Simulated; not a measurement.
# Collinear magnetic orders of NiF3, part 2 of 2

Wanted: the moments of NiF3 and the energy of each order that was tried.

Plane-wave spin-polarised DFT; first run at LDA with U = 6 eV on Ni d; each input names its own settings.

So far, largest site moment (μB): step 2 (start 1: ferro ++) 1.58.

### Step 3. Order 2, typed as antiferro +−

Level of this step: LDA with U = 6 eV on Ni d; plane-wave spin-polarised DFT, collinear, default PAW files, self-consistent single point.

Now an order with opposed moments, at the same cutoff and smearing.

The shells start from the occupation matrices of the lowest run so far, in the hope that the orders share one orbital state.

input.yaml

```yaml
crystal:
  lattice:
    - [2.3766145019, 1.3721390224, 4.3217485407]
    - [-2.3766145019, 1.3721390224, 4.3217485407]
    - [0.0, -2.7442780448, 4.3217485407]
  atoms:
    - { symbol: Ni, position: [0.0, 0.0, 0.0], spin: 2.0 }
    - { symbol: Ni, position: [0.5, 0.5, 0.5], spin: -2.0 }
    - { symbol: F, position: [0.61914523, 0.23917121, 0.89952016] }
    - { symbol: F, position: [0.89952016, 0.61914523, 0.23917121] }
    - { symbol: F, position: [0.23917121, 0.89952016, 0.61914523] }
    - { symbol: F, position: [0.38085477, 0.76082879, 0.10047984] }
    - { symbol: F, position: [0.10047984, 0.38085477, 0.76082879] }
    - { symbol: F, position: [0.76082879, 0.10047984, 0.38085477] }
magnetization:
  spin_polarized: true
kpoints:
  mp_grid: { grid: [8, 8, 8] }
hamiltonian:
  xc: lda
  hubbard:
    occupation_matrices:
      a0_more:
        matrix:
          - [0.998, 0.0, 0.0, 0.0, 0.0]
          - [0.0, 0.7548, 0.0, 0.1702, -0.0234]
          - [0.0, 0.0, 0.7548, -0.0234, -0.1702]
          - [0.0, 0.1702, -0.0234, 0.8765, 0.0]
          - [0.0, -0.0234, -0.1702, 0.0, 0.8765]
      a0_less:
        matrix:
          - [0.998, 0.0, 0.0, 0.0, 0.0]
          - [0.0, 0.6105, 0.0, 0.2502, -0.0967]
          - [0.0, 0.0, 0.6105, -0.0967, -0.2502]
          - [0.0, 0.2502, -0.0967, 0.8116, 0.0]
          - [0.0, -0.0967, -0.2502, 0.0, 0.8116]
      a1_more:
        matrix:
          - [0.998, 0.0, 0.0, 0.0, 0.0]
          - [0.0, 0.9687, 0.0, -0.0227, 0.0063]
          - [0.0, 0.0, 0.9687, 0.0063, 0.0227]
          - [0.0, -0.0227, 0.0063, 0.9791, 0.0]
          - [0.0, 0.0063, 0.0227, 0.0, 0.9791]
      a1_less:
        matrix:
          - [0.9979, 0.0, 0.0, 0.0, 0.0]
          - [0.0, 0.4221, 0.0, -0.3284, -0.2094]
          - [0.0, 0.0, 0.4221, -0.2094, 0.3284]
          - [0.0, -0.3284, -0.2094, 0.7224, 0.0]
          - [0.0, -0.2094, 0.3284, 0.0, 0.7224]
    sites:
      - { site: 0, l: d, u_eff: 6.0, starting_ns: [{ spin: up, occupation_matrix: a0_more }, { spin: down, occupation_matrix: a0_less }] }
      - { site: 1, l: d, u_eff: 6.0, starting_ns: [{ spin: up, occupation_matrix: a1_less }, { spin: down, occupation_matrix: a1_more }] }
    projectors: ortho-atomic
scf:
  occupations: { method: fermi_dirac, width: 0.05 }
  lower_state_search: "off"
checkpoint:
  write: ground.run
  compress: false
  write_wavefunctions: false
  write_every: 100000
```

Launch:

```console
$ dft run input.yaml --threads 4 --pin off --max-ram 8192MiB --backend cpu --events-out ev --progress --plain --runs-dir out
```

Numbers of over 12 decimals in the logs are rounded to 6 here.

The program printed:

```text
[...]
Crystal: 8 atoms, lattice volume = 84.561 Å³
Basis set: ecut = 420 eV, 1629 PW (Γ)
Bands: 50, of which v1, the nominal top of the filled ones, is band 39 counted from 1 (38 counted from 0)
Symmetry: 6 space group operations
[...]
k-points: 90 of 512
[...]
Starting moments: Σ|m| = 4 μB on 2 of 8 sites
Starting magnetic order: compensated ferrimagnet; no operation exchanges its spin sublattices
[...]
SCF iter   1: F=—  HF=-16331.069704 eV  |F-HF|=—  |Δ(HF+E_count)|=         —  Δρ=3.03e-1 (↑3.03e-1 ↓2.96e-1)  dr2=1.93e2  dr2_m=1.42e1  M=0.059 μB ∫|m|=0.663 μB  β_m=0.30  ethr=3.10e-3  ⟨swp⟩=6.0  Hψ=35694  notcnv=0  defer=12
[...]
SCF iter  24: F=-16300.233943 eV  HF=-16300.233943 eV  |F-HF|=3.66e-8  |Δ(HF+E_count)|=   6.35e-7  Δρ=5.52e-6 (↑5.14e-6 ↓5.52e-6)  dr2=5.58e-8  dr2_m=4.31e-9  M=-2.000 μB ∫|m|=2.353 μB  ethr=1.28e-10  ⟨swp⟩=2.5  Hψ=16761  notcnv=0
WARN: the starting moments were not kept: 1 of 2 ended reversed and 1 kept their direction, counting a site from 0.1 of the cell's largest site moment. The largest reversed, site 0 (counted from 0, in the order of the report's site_moments_mub), started with +2.0 μB and closes at -4.1e-1 μB in its sphere. The starting moments cancel, and the net magnetisation is 2.1e0 μB in size, over 0.1 of its absolute magnetisatio [...]
SCF 1 converged in 24 iterations: F = -16300.233943 eV  dr2 = 5.58e-8
[...]
SCF converged after 24 iterations
Magnetization: -2.0000 μB (38.0000 up, 40.0000 down)
Absolute magnetization: 2.3605 μB (∫|ρ↑−ρ↓|, with the PAW one-centre terms)
[...]
Per-site moments (μB) at R_I (Å): [(-0.405371, 0.746307), (-1.583130, 0.795960), (0.014570, 0.746307), (0.014570, 0.746307), (0.014570, 0.746307), (0.014570, 0.746307), (0.014570, 0.746307), (0.014570, 0.746307)]
Free energy (F): -16300.233943 eV
[...]
Internal energy: -16300.233907 eV  (E = F + TS)
E sigma→0 (E₀):  -16300.233925 eV
Entropy (-TS):   -0.000036 eV (-0.004 meV/atom)
Fermi energy:    3.829714 eV
[...]
--- Specified on-site occupations, and those of the state reported ---
  electrons in the specified blocks: 16.2833 specified, 16.2872 found
  site 0 (l=d) ↓: largest change of an orbital's occupation 0.2201; electrons 3.8422 specified, 4.2609 found; spectral distance 0.2953
  site 0 (l=d) ↑: largest change of an orbital's occupation 0.2201; electrons 4.2606 specified, 3.8429 found; spectral distance 0.2952
[...]
Occupation matrices written to <dir>
```

Run time: 12 s. Hardware: 4 threads of AMD EPYC 9R14 (Zen 4), shared host; peak memory 0.98 GiB.

Site moment by atom:

```
atom  site moment (μB)
 Ni1             -0.41
 Ni2             -1.58
  F3              0.01
  F4              0.01
  F5              0.01
  F6              0.01
  F7              0.01
  F8              0.01
```

The run ends ferromagnetic, with moments up to 1.58 μB; some typed moments turned over.

### Step 4. Start 3: antiferro q=(0,1/2,1/2) +−−+

Wavevectors q are in fractions of the reciprocal vectors of the first cell as typed.

To compare like with like, the orbital state of the lowest run so far is carried over.

The cell is doubled to 16 atoms to hold this order.

input.yaml

```yaml
crystal:
  lattice:
    - [2.3766145019, 1.3721390224, 4.3217485407]
    - [-4.7532290038, 2.7442780448, 8.6434970814]
    - [-2.3766145019, -1.3721390224, 8.6434970814]
  atoms:
    - { symbol: Ni, position: [0.0, 0.0, 0.0], spin: 2.0 }
    - { symbol: Ni, position: [0.0, 0.5, 0.0], spin: -2.0 }
    - { symbol: Ni, position: [0.5, 0.0, 0.5], spin: -2.0 }
    - { symbol: Ni, position: [0.5, 0.5, 0.5], spin: 2.0 }
    - { symbol: F, position: [0.61914523, 0.669825525, 0.89952016] }
    - { symbol: F, position: [0.61914523, 0.169825525, 0.89952016] }
    - { symbol: F, position: [0.89952016, 0.18998701, 0.23917121] }
    - { symbol: F, position: [0.89952016, 0.68998701, 0.23917121] }
    - { symbol: F, position: [0.23917121, 0.140187465, 0.61914523] }
    - { symbol: F, position: [0.23917121, 0.640187465, 0.61914523] }
    - { symbol: F, position: [0.38085477, 0.330174475, 0.10047984] }
    - { symbol: F, position: [0.38085477, 0.830174475, 0.10047984] }
    - { symbol: F, position: [0.10047984, 0.81001299, 0.76082879] }
    - { symbol: F, position: [0.10047984, 0.31001299, 0.76082879] }
    - { symbol: F, position: [0.76082879, 0.859812535, 0.38085477] }
    - { symbol: F, position: [0.76082879, 0.359812535, 0.38085477] }
magnetization:
  spin_polarized: true
kpoints:
  mp_grid: { grid: [8, 4, 8] }
hamiltonian:
  xc: lda
  hubbard:
    occupation_matrices:
      a0_more:
        matrix:
          - [0.998, 0.0, 0.0, 0.0, 0.0]
          - [0.0, 0.7548, 0.0, 0.1702, -0.0234]
          - [0.0, 0.0, 0.7548, -0.0234, -0.1702]
          - [0.0, 0.1702, -0.0234, 0.8765, 0.0]
          - [0.0, -0.0234, -0.1702, 0.0, 0.8765]
      a0_less:
        matrix:
          - [0.998, 0.0, 0.0, 0.0, 0.0]
          - [0.0, 0.6105, 0.0, 0.2502, -0.0967]
          - [0.0, 0.0, 0.6105, -0.0967, -0.2502]
          - [0.0, 0.2502, -0.0967, 0.8116, 0.0]
          - [0.0, -0.0967, -0.2502, 0.0, 0.8116]
      a1_more:
        matrix:
          - [0.998, 0.0, 0.0, 0.0, 0.0]
          - [0.0, 0.9687, 0.0, -0.0227, 0.0063]
          - [0.0, 0.0, 0.9687, 0.0063, 0.0227]
          - [0.0, -0.0227, 0.0063, 0.9791, 0.0]
          - [0.0, 0.0063, 0.0227, 0.0, 0.9791]
      a1_less:
        matrix:
          - [0.9979, 0.0, 0.0, 0.0, 0.0]
          - [0.0, 0.4221, 0.0, -0.3284, -0.2094]
          - [0.0, 0.0, 0.4221, -0.2094, 0.3284]
          - [0.0, -0.3284, -0.2094, 0.7224, 0.0]
          - [0.0, -0.2094, 0.3284, 0.0, 0.7224]
    sites:
      - { site: 0, l: d, u_eff: 6.0, starting_ns: [{ spin: up, occupation_matrix: a0_more }, { spin: down, occupation_matrix: a0_less }] }
      - { site: 1, l: d, u_eff: 6.0, starting_ns: [{ spin: up, occupation_matrix: a0_less }, { spin: down, occupation_matrix: a0_more }] }
      - { site: 2, l: d, u_eff: 6.0, starting_ns: [{ spin: up, occupation_matrix: a1_less }, { spin: down, occupation_matrix: a1_more }] }
      - { site: 3, l: d, u_eff: 6.0, starting_ns: [{ spin: up, occupation_matrix: a1_more }, { spin: down, occupation_matrix: a1_less }] }
    projectors: ortho-atomic
scf:
  occupations: { method: fermi_dirac, width: 0.05 }
  lower_state_search: "off"
checkpoint:
  write: ground.run
  compress: false
  write_wavefunctions: false
  write_every: 100000
```

The program printed:

```text
[...]
Free energy (F): -32600.422985 eV
[...]
Internal energy: -32600.422976 eV  (E = F + TS)
E sigma→0 (E₀):  -32600.422980 eV
Entropy (-TS):   -0.000008 eV (-0.001 meV/atom)
Fermi energy:    3.914005 eV
[...]
--- Specified on-site occupations, and those of the state reported ---
  electrons in the specified blocks: 32.5666 specified, 32.5905 found
[...]
Occupation matrices written to <dir>
[key lines of the parts left out:]
SCF converged after 24 iterations
Magnetization: 0.0000 μB (78.0000 up, 78.0000 down)
```

It took 42 s on 4 threads; peak memory 3.1 GiB.

Site moment by atom:

```csv
atom,site moment (μB)
Ni1,0.14
Ni2,-0.14
Ni3,-1.62
Ni4,1.62
F5,-0.01
F6,0.01
F7,-0.01
F8,0.01
F9,-0.03
F10,0.03
F11,-0.01
F12,0.01
F13,-0.01
F14,0.01
F15,-0.03
F16,0.03
```

The run ends antiferromagnetic, with moments up to 1.62 μB; some typed moments fell under 0.15 μB, 2.81 meV an atom above the first run in free energy.

### Step 5. Order 4, typed as antiferro q=(0,0,1/2) +−+−

The density is converged from the given moments; the state reached depends on that start.

To compare like with like, the orbital state of the lowest run so far is carried over.

The cell is doubled to 16 atoms to hold this order.

This run holds the same structure in another cell (b 10.239 → 5.119 Å, c 9.069 → 10.239 Å, α 27.7 → 55.3°, β 50.0 → 55.3°).

input.yaml

```yaml
crystal:
  lattice:
    - [2.3766145019, 1.3721390224, 4.3217485407]
    - [-2.3766145019, 1.3721390224, 4.3217485407]
    - [0.0, -5.4885560896, 8.6434970814]
  atoms:
    - { symbol: Ni, position: [0.0, 0.0, 0.0], spin: 2.0 }
    - { symbol: Ni, position: [0.0, 0.0, 0.5], spin: -2.0 }
    - { symbol: Ni, position: [0.5, 0.5, 0.25], spin: 2.0 }
    - { symbol: Ni, position: [0.5, 0.5, 0.75], spin: -2.0 }
    - { symbol: F, position: [0.61914523, 0.23917121, 0.44976008] }
    - { symbol: F, position: [0.61914523, 0.23917121, 0.94976008] }
    - { symbol: F, position: [0.89952016, 0.61914523, 0.119585605] }
    - { symbol: F, position: [0.89952016, 0.61914523, 0.619585605] }
    - { symbol: F, position: [0.23917121, 0.89952016, 0.309572615] }
    - { symbol: F, position: [0.23917121, 0.89952016, 0.809572615] }
    - { symbol: F, position: [0.38085477, 0.76082879, 0.05023992] }
    - { symbol: F, position: [0.38085477, 0.76082879, 0.55023992] }
    - { symbol: F, position: [0.10047984, 0.38085477, 0.380414395] }
    - { symbol: F, position: [0.10047984, 0.38085477, 0.880414395] }
    - { symbol: F, position: [0.76082879, 0.10047984, 0.190427385] }
    - { symbol: F, position: [0.76082879, 0.10047984, 0.690427385] }
magnetization:
  spin_polarized: true
kpoints:
  mp_grid: { grid: [8, 8, 4] }
hamiltonian:
  xc: lda
  hubbard:
    occupation_matrices:
      a0_more:
        matrix:
          - [0.998, 0.0, 0.0, 0.0, 0.0]
          - [0.0, 0.7548, 0.0, 0.1702, -0.0234]
          - [0.0, 0.0, 0.7548, -0.0234, -0.1702]
          - [0.0, 0.1702, -0.0234, 0.8765, 0.0]
          - [0.0, -0.0234, -0.1702, 0.0, 0.8765]
      a0_less:
        matrix:
          - [0.998, 0.0, 0.0, 0.0, 0.0]
          - [0.0, 0.6105, 0.0, 0.2502, -0.0967]
          - [0.0, 0.0, 0.6105, -0.0967, -0.2502]
          - [0.0, 0.2502, -0.0967, 0.8116, 0.0]
          - [0.0, -0.0967, -0.2502, 0.0, 0.8116]
      a1_more:
        matrix:
          - [0.998, 0.0, 0.0, 0.0, 0.0]
          - [0.0, 0.9687, 0.0, -0.0227, 0.0063]
          - [0.0, 0.0, 0.9687, 0.0063, 0.0227]
          - [0.0, -0.0227, 0.0063, 0.9791, 0.0]
          - [0.0, 0.0063, 0.0227, 0.0, 0.9791]
      a1_less:
        matrix:
          - [0.9979, 0.0, 0.0, 0.0, 0.0]
          - [0.0, 0.4221, 0.0, -0.3284, -0.2094]
          - [0.0, 0.0, 0.4221, -0.2094, 0.3284]
          - [0.0, -0.3284, -0.2094, 0.7224, 0.0]
          - [0.0, -0.2094, 0.3284, 0.0, 0.7224]
    sites:
      - { site: 0, l: d, u_eff: 6.0, starting_ns: [{ spin: up, occupation_matrix: a0_more }, { spin: down, occupation_matrix: a0_less }] }
      - { site: 1, l: d, u_eff: 6.0, starting_ns: [{ spin: up, occupation_matrix: a0_less }, { spin: down, occupation_matrix: a0_more }] }
      - { site: 2, l: d, u_eff: 6.0, starting_ns: [{ spin: up, occupation_matrix: a1_more }, { spin: down, occupation_matrix: a1_less }] }
      - { site: 3, l: d, u_eff: 6.0, starting_ns: [{ spin: up, occupation_matrix: a1_less }, { spin: down, occupation_matrix: a1_more }] }
    projectors: ortho-atomic
scf:
  occupations: { method: fermi_dirac, width: 0.05 }
  lower_state_search: "off"
checkpoint:
  write: ground.run
  compress: false
  write_wavefunctions: false
  write_every: 100000
```

The program printed:

```text
[...]
Crystal: 16 atoms, lattice volume = 169.121 Å³
Basis set: ecut = 420 eV, 3275 PW (Γ)
Bands: 99, of which v1, the nominal top of the filled ones, is band 78 counted from 1 (77 counted from 0)
Symmetry: 1 space group operations
[...]
k-points: 132 of 256 (time reversal used)
[...]
Starting moments: Σ|m| = 8 μB on 4 of 16 sites
[...]
Free energy (F): -32600.400931 eV
[...]
Internal energy: -32600.400929 eV  (E = F + TS)
E sigma→0 (E₀):  -32600.400930 eV
Entropy (-TS):   -0.000002 eV (-0.000 meV/atom)
Fermi energy:    4.004934 eV
[...]
--- Specified on-site occupations, and those of the state reported ---
  electrons in the specified blocks: 32.5666 specified, 32.5955 found
[...]
Occupation matrices written to <dir>
[key lines of the parts left out:]
SCF converged after 25 iterations
Magnetization: 0.0000 μB (78.0000 up, 78.0000 down)
```

It took 72 s on 4 threads; peak memory 3 GiB; 4.7 min of CPU time.

The run ends antiferromagnetic, with moments up to 1.63 μB; some typed moments fell under 0.15 μB, 4.18 meV an atom above the first run in free energy.

### Step 6. The states side by side

Lowest of the starts tried; no proof of the ground state; «order kept» is no where a typed moment turned over or fell under 0.15 μB. Ranking, by row:

```
                 typed order        final state  order kept  energy over the lowest (meV an atom)  energy (meV a magnetic atom)  largest moment (μB)  net moment (μB a cell)  atoms
                    ferro ++      ferromagnetic         yes                                     0                             0                1.583                       2      8
                antiferro +-      ferromagnetic          no                                     0                             0                1.583                      -2      8
antiferro q=(0,1/2,1/2) +--+  antiferromagnetic          no                                 2.806                         11.22                 1.62                       0     16
  antiferro q=(0,0,1/2) +-+-  antiferromagnetic          no                                 4.185                         16.74                 1.63                       0     16
```

### Step 7. What came out

```yaml
lowest_state_found: ferromagnetic (typed ferro ++)
largest_site_moment_in_that_state: 1.58 μB
net_moment_a_cell_in_that_state: 2 μB
next_state: antiferromagnetic, 11.2 meV a magnetic atom higher
```

**Reading.** Of the runs that finished, the ferromagnetic state from the start «ferro ++» lies lowest, with moments up to 1.58 μB, 11 meV a magnetic atom below the next, an antiferromagnetic state. 3 of 4 starts lost or turned typed moments, so their energies belong to the state reached, not the one typed.

Caveats: Only 3 distinct end states were reached, which is no proof of the ground state: further patterns and wavevectors are not in the ranking. The cell is a computed entry of a database, at its computed volume; whether it is the phase that this substance takes at low temperature was not checked, so the results belong to this structure alone.

[Logs and program files are shortened in this print: banners, set-up blocks, solver, clock and traceback lines can be left out without a mark of their own.]

[Logs are printed without paths, hosts, clocks, repeated set-up lines and the standing remarks that a program may print on its own settings, such as how far it seeks lower states.]

[Hosts, paths, dates, database ids (printed as entryN), source tags and the programs' standing remarks are cut or masked in the printed files.]

[Where a cell is said to come from a database of computed structures, the database is the Materials Project.]
